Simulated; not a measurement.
# Zr_B (−1) in a 54-atom cell of BP (F-43m), part 2 of 2

Aim: the structure, spin and electronic states of Zr_B in BP (F-43m) with charge −1. The model is a cell of 54 host atoms with 1 B taken out and 1 Zr put in.

Plane-wave PAW DFT, r2SCAN; relaxation and single points of a defect supercell at fixed charge in a uniform background.

So far. Step 2 (Relaxing the atoms, r2SCAN): Among the atoms that came to bonding distance: P22–P4 2.45 Å (from 3.21); P22–P20 2.48 Å (from 3.21); P22–P34 2.48 Å (from 3.21).

## Step 3: Levels and charges at this geometry

Level of this step: plane-wave PAW DFT, r2SCAN; single point of a charged defect supercell on the structure relaxed with r2SCAN; PAW set soft_1.

This run also reports how far each state near the gap is spread, and the spin density at the nuclei.

File qm1_M2.point/input.yaml:

```yaml
crystal:
  checkpoint: "../qm1_M2.relax.run"
  host: checkpoint
total_charge: -1
basis:
  ecutwfc: 500
  xc_grid: 2
hamiltonian:
  xc: r2scan
  pseudopotentials: { kind: paw, paw: { folder: soft_1 } }
kpoints:
  mp_grid: { grid: [2, 2, 2], shift: [0.5, 0.5, 0.5] }
magnetization:
  spin_polarized: true
  initial_magnetization: 2
  spin_locking: { lock_magnetization: hard }
scf:
  occupations: { method: fixed }
  max_iter: 80
output:
  forces: true
  eigenvalues: true
  charged_corrections:
    epsilon: 9.31
    static_epsilon: 9.42
    defect_position: [0.666667, 0.333333, 0.666667]
  eigenstates: { localisation: true }
  populations: true
  efg: {}
checkpoint:
  read: "../qm1_M2.relax.run"
  write: "../qm1_M2.point.run"
  compress: false
  write_wavefunctions: false
  write_every: 100000
```

Run with:

```bash
$ dft run input.yaml --threads 4 --pin off --max-ram 7536MiB --backend cpu --events-out ev --progress --plain --runs-dir out
```

Numbers of over 12 decimals in the logs are rounded to 6 here.

The log of the run:

```text
[...]
crystal.checkpoint: the structure is that of <dir>, a `relax` run, at its step 14: its result, under r2scan at a charge of -1 e; 54 atoms read, 0 with a starting moment; crystal.structure_sha256 for this input is
Zr: output.efg is read without spin–orbit coupling, which moves field gradients at and beside such atoms by some per cent and up to a factor of two; PAW files take it under magnetization.noncollinear and magnetization.spin_orbit
[...]
Crystal: 54 atoms, lattice volume = 630.129 Å³
Basis set: ecut = 500 eV, 16049 PW (Γ), exchange–correlation on 144×144×144 points (8 copies of the dense FFT grid, shifted against one another)
Bands: 168, of which v1, the nominal top of the filled ones, is band 113 counted from 1 (112 counted from 0)
Symmetry: 1 space group operations
[...]
k-points: 4 of 8 (time reversal used)
[...]
Stability of the state it starts from, as read at its close in the collinear treatment: not read, because the mixer in use, unlike msr1, does not test its closes by its own steps (another_mixer); its run was given moments
Starting moments: Σ|m| = 2 μB on 54 of 54 sites; this step starts from the density that it was given
[...]
SCF iter   1: F=—  HF=-28772.094740 eV  |F-HF|=—  |Δ(HF+E_count)|=         —  Δρ=7.32e-7 (↑7.32e-7 ↓7.29e-7)  dr2=9.59e-9  dr2_τ=4.71e-11  dr2_m=5.22e-12  M=2.000 μB ∫|m|=2.117 μB  β_m=1.20  ethr=1.35e-11  ⟨swp⟩=3.0  Hψ=3183  notcnv=0
[...]
SCF iter   2: F=-28772.094740 eV  HF=-28772.094740 eV  |F-HF|=3.25e-9  |Δ(HF+E_count)|=   2.34e-9  Δρ=5.56e-7 (↑5.56e-7 ↓5.56e-7)  dr2=5.27e-9  dr2_τ=2.68e-11  dr2_m=6.95e-13  M=2.000 μB ∫|m|=2.117 μB  ethr=4.24e-12  ⟨swp⟩=2.0  Hψ=2280  notcnv=0
SCF 1 converged in 2 iterations: F = -28772.094740 eV  dr2 = 5.27e-9
[...]
this state was not tested for a lower state beside it, because the mixer in use, unlike msr1, does not test its closes by its own steps (another_mixer; see scf.mixing.algorithm and scf.lower_state_search)
SCF converged after 2 iterations
Magnetization: 2.0000 μB (114.0000 up, 112.0000 down)
Absolute magnetization: 2.1210 μB (∫|ρ↑−ρ↓|, with the PAW one-centre terms)
[...]
Per-site moments (μB) at R_I (Å): [(0.0012725, 0.809142), (0.00397981, 0.795951), (0.00483794, 0.809421), [... 51 left out ...]
Free energy (F): -28772.094740 eV
[...]
Internal energy: -28772.094740 eV  (E = F + TS)
E sigma→0 (E₀):  -28772.094740 eV
Fermi energy:    11.083622 (↑ 11.243535, ↓ 9.838173) eV
[...]
--- Forces (eV/Å), atoms counted from 1 ---
  atom   1  B     -0.00163603     0.00001438     0.00065848
  atom   2  P     -0.00191623     0.00275760     0.00569708
  [... 6 atoms left out ...]
  atom   9  B      0.00011080     0.00098278    -0.00006689
  [... 12 atoms left out ...]
  atom  22  P      0.00294526    -0.00210558    -0.00267656
  [... 1 atom left out ...]
  atom  24  P      0.00128965    -0.00104322    -0.00040144
  atom  25  B     -0.00220204    -0.00128375     0.00044377
  [... 2 atoms left out ...]
  atom  28  P      0.00091683    -0.00003985    -0.00159142
  [... 6 atoms left out ...]
  atom  35  B     -0.00228070     0.00024941    -0.00141471
  [... 4 atoms left out ...]
  atom  40  P      0.00338114    -0.00210336    -0.00196459
  [... 2 atoms left out ...]
  atom  43  B      0.00035990     0.00068511    -0.00029485
  [... 3 atoms left out ...]
  atom  47  Zr    -0.00145598     0.00620935     0.00472297
  [... 5 atoms left out ...]
  atom  53  B     -0.00001051    -0.00019716     0.00080921
  [... 1 atom left out ...]
  max |Σ_I F_I| component: 5.49e-3 eV/Å
--- PAW observables at the nuclei: V_zz in 10²¹ V/m², potentials from the cell's mean, atoms counted from 1 ---
  [... 16 lines on atoms farther from the defect left out ...]
  atom   9  B  V_zz =    -0.157060   η = 0.7941   by run symmetry: allowed
            electrostatic potential = -326.333195 V   contact ρ = 485.093864 e/Å³   contact ρ_s (e/Å³): all electrons +0.072079, valence +0.069291
  [... 24 lines on atoms farther from the defect left out ...]
  atom  22  P  V_zz =   -12.015771   η = 0.0364   by run symmetry: allowed
[...]
atom  24  P  V_zz =    -7.490392   η = 0.0992   by run symmetry: allowed
[...]
atom  25  B  V_zz =    +0.169598   η = 0.7153   by run symmetry: allowed
[...]
atom  28  P  V_zz =    -7.546746   η = 0.1038   by run symmetry: allowed
[...]
atom  35  B  V_zz =    +0.169306   η = 0.7266   by run symmetry: allowed
[...]
atom  40  P  V_zz =    -8.661192   η = 0.2443   by run symmetry: allowed
[...]
atom  43  B  V_zz =    -0.267826   η = 0.4421   by run symmetry: allowed
[...]
atom  47  Zr V_zz =   -16.192005   η = 0.0430   by run symmetry: allowed
[...]
atom  53  B  V_zz =    -0.272195   η = 0.4416   by run symmetry: allowed
[...]
--- Charged-cell corrections in eV (Makov–Payne, q = -1.000 e, ε = 9.310 of the electrons, 9.420 with the ions) ---
[...]
E_corr1          = +0.260537  (monopole, q²α_M/2εL)
  F Makov-Payne    = n/a  (the rows are of the electrons' constant alone; dft place-levels tells what screens the charge)
[...]
--- Band table (eV; the first three rows and the last of 8) ---
[...]
[... further k-points left out ...]
--- Löwdin populations: 54 sites ---
  site symbol       q [e]    m [muB]
     0      B      3.6470     0.0037
     1      P      4.2812     0.0105
  [... 6 atoms left out ...]
     8      B      3.6576     0.0137
  [... 12 atoms left out ...]
    21      P      4.5561     0.0163
  [... 1 atom left out ...]
    23      P      4.5851    -0.0128
    24      B      3.6582     0.0160
  [... 2 atoms left out ...]
    27      P      4.5847    -0.0130
  [... 6 atoms left out ...]
    34      B      3.6581     0.0158
  [... 4 atoms left out ...]
    39      P      4.5900    -0.0071
  [... 2 atoms left out ...]
    42      B      3.6871     0.0215
  [... 3 atoms left out ...]
    46     Zr     11.5788     1.1595
  [... 5 atoms left out ...]
    52      B      3.6880     0.0221
  [... 1 atom left out ...]
  spilling = 0.009033 (of n_electrons = 226.000000)
```

Run time: 61 s. Hardware: 4 threads of Arm Neoverse V1, shared host; peak memory 3.1 GiB; 3.9 min of CPU time.

States next to the filling edge at the first k-point, on the run's own zero (eigenstates.tsv). The participation number counts the atoms that a state is spread over, of 54; bands count from 0.

```tsv
spin	band	energy (eV)	occupation	participation	largest share on	share
down	106	8.393	1.00	46.1	P22	0.04
down	107	8.910	1.00	36.8	P24	0.08
down	108	8.930	1.00	37.9	P40	0.08
down	109	9.400	1.00	16.2	P22	0.20
down	110	9.577	1.00	23.5	Zr47	0.11
down	111	9.673	1.00	21.1	P40	0.14
down	112	10.924	0.00	15.4	Zr47	0.21
down	113	11.226	0.00	20.3	Zr47	0.18
down	114	11.240	0.00	23.4	Zr47	0.16
down	115	11.723	0.00	44.8	P48	0.04
down	116	11.725	0.00	44.6	P36	0.04
up	108	8.872	1.00	36.2	P28	0.08
up	109	9.210	1.00	18.6	P22	0.17
up	110	9.510	1.00	26.0	Zr47	0.11
up	111	9.540	1.00	22.0	Zr47	0.12
up	112	10.367	1.00	11.7	Zr47	0.25
up	113	10.515	1.00	6.2	Zr47	0.39
up	114	11.016	0.00	10.6	Zr47	0.28
up	115	11.607	0.00	47.8	Zr47	0.03
up	116	11.661	0.00	45.0	Zr47	0.06
up	117	11.734	0.00	49.3	P48	0.03
up	118	11.737	0.00	47.4	Zr47	0.04
```

Under r2SCAN at the first k-point of a 2×2×2 shifted mesh, the highest filled state is spin up, spread over 6 of 54 atoms, and the lowest empty one, 0.41 eV above it, is spin down, spread over 15 of 54 atoms.

Valence electrons by atom (Löwdin), nearest atoms first, with the excess over far atoms of the same element, which can also hold differences between inequivalent host sites (the log counts sites from 0):

```tsv
atom	distance from the centre (Å)	electrons	excess
Zr47	0.70	11.579	-
P28	2.07	4.585	0.294
P24	2.08	4.585	0.294
P40	2.19	4.590	0.299
P22	3.00	4.556	0.265
B53	3.22	3.688	0.040
B43	3.22	3.687	0.039
B9	3.22	3.658	0.009
```

The largest moments in the atoms' spheres: Zr47 0.47, B41 0.03, B45 0.03, B29 0.02, P22 0.02, B51 0.02 μB.

Isotropic hyperfine couplings from the contact spin densities (Fermi contact term with core polarisation, no dipolar part), the largest:

```tsv
atom	isotope	distance from the centre (Å)	contact spin density (e/Å³)	A (MHz)
P22	31P	3.00	1.55	208.2
P26	31P	3.75	0.360	48.3
P36	31P	3.76	0.352	47.2
P38	31P	3.73	0.217	29.1
P52	31P	3.73	0.212	28.4
P40	31P	2.19	-0.201	-26.9
P28	31P	2.07	-0.186	-25.0
P24	31P	2.08	-0.182	-24.5
B51	11B	3.23	0.222	23.6
B37	11B	3.24	0.220	23.4
```

From the caveats of place-levels on the r2SCAN run of this state at a 2×2×2 shifted mesh, each cut to its opening words:

- charge −1 (2 μB): its alignment with the host at atomic sites is doubtful: the mean over the far sites moves by +0.0690 eV from their farther parts to their nearer, more than [...]
- charge −1 (2 μB): its moments are held at its close (magnetization.spin_locking), by a field of 0.085 eV a Bohr magneton, and its energy and levels are of the state that this [...]
- charge −1 (2 μB): filled levels lie above empty ones at the fixed electron count
- charge −1 (2 μB): flagged: stability check not made

## Step 4: What came out

| Item | Value |
| --- | --- |
| charge | −1 |
| total moment | 2.00 μB, locked in the input |
| energy over the lowest state of this charge, uncorrected | 0.37 eV |
| energy gained in the first finished relaxation of this state as set up | 11.25 eV, from the randomly displaced start |
| largest displacement from the ideal sites | 1.03 Å |
| neighbours of Zr47 | P 2.32, P 2.41, P 2.46, P 2.46, B 2.70, B 2.71 Å |
| move of Zr47 off its site | 0.70 Å |
| highest filled state at the first k-point | spin up, spread over 6 of 54 atoms |
| lowest empty state at the first k-point | 0.41 eV above it, spin down, spread over 15 of 54 atoms |
| largest contact hyperfine coupling | 208 MHz (31P, P22) |

At charge −1 the cell relaxes by 11.25 eV from its start (a figure that depends in part on that start) in its first finished relaxation; after the last one (r2SCAN) atoms stand up to 1.03 Å from the ideal sites; at the first k-point the highest filled state is spread over 6 of 54 atoms and the lowest empty one lies 0.41 eV above it. place-levels (r2SCAN) holds charge −1 at 0 μB (lowest) and 2 μB (0.39 eV over the lowest), and puts (0/−1) at 1.48 eV above the valence top, with a gap of 1.41 eV. Another run of this charge, with another spin or start, lies 0.37 eV lower under r2SCAN at a 2×2×2 shifted mesh, so this is not the ground state. The energy fell by 11.249 eV from the randomly displaced start; against the sites as typed, P22 ends farthest off, by 1.03 Å, once the mean shift is taken out. Zr47 ends 0.70 Å from where it was put, so the defect's name tells the start alone. What this leaves open: r2SCAN makes the gap too small and tends to spread out bound carriers.

[Logs are printed without paths, hosts, clocks, repeated set-up lines and the standing remarks that a program may print on its own settings, such as how far it seeks lower states.]

[Hosts, paths, dates, database ids (printed as entryN), source tags and the programs' standing remarks are cut or masked in the printed files.]

[A defect's name tells the site on which it was built; relaxed atoms can leave that site.]

[For some hosts the program warned that the k-mesh of the response run may be too coarse for force constants and the static dielectric constant; such warnings are not shown here.]
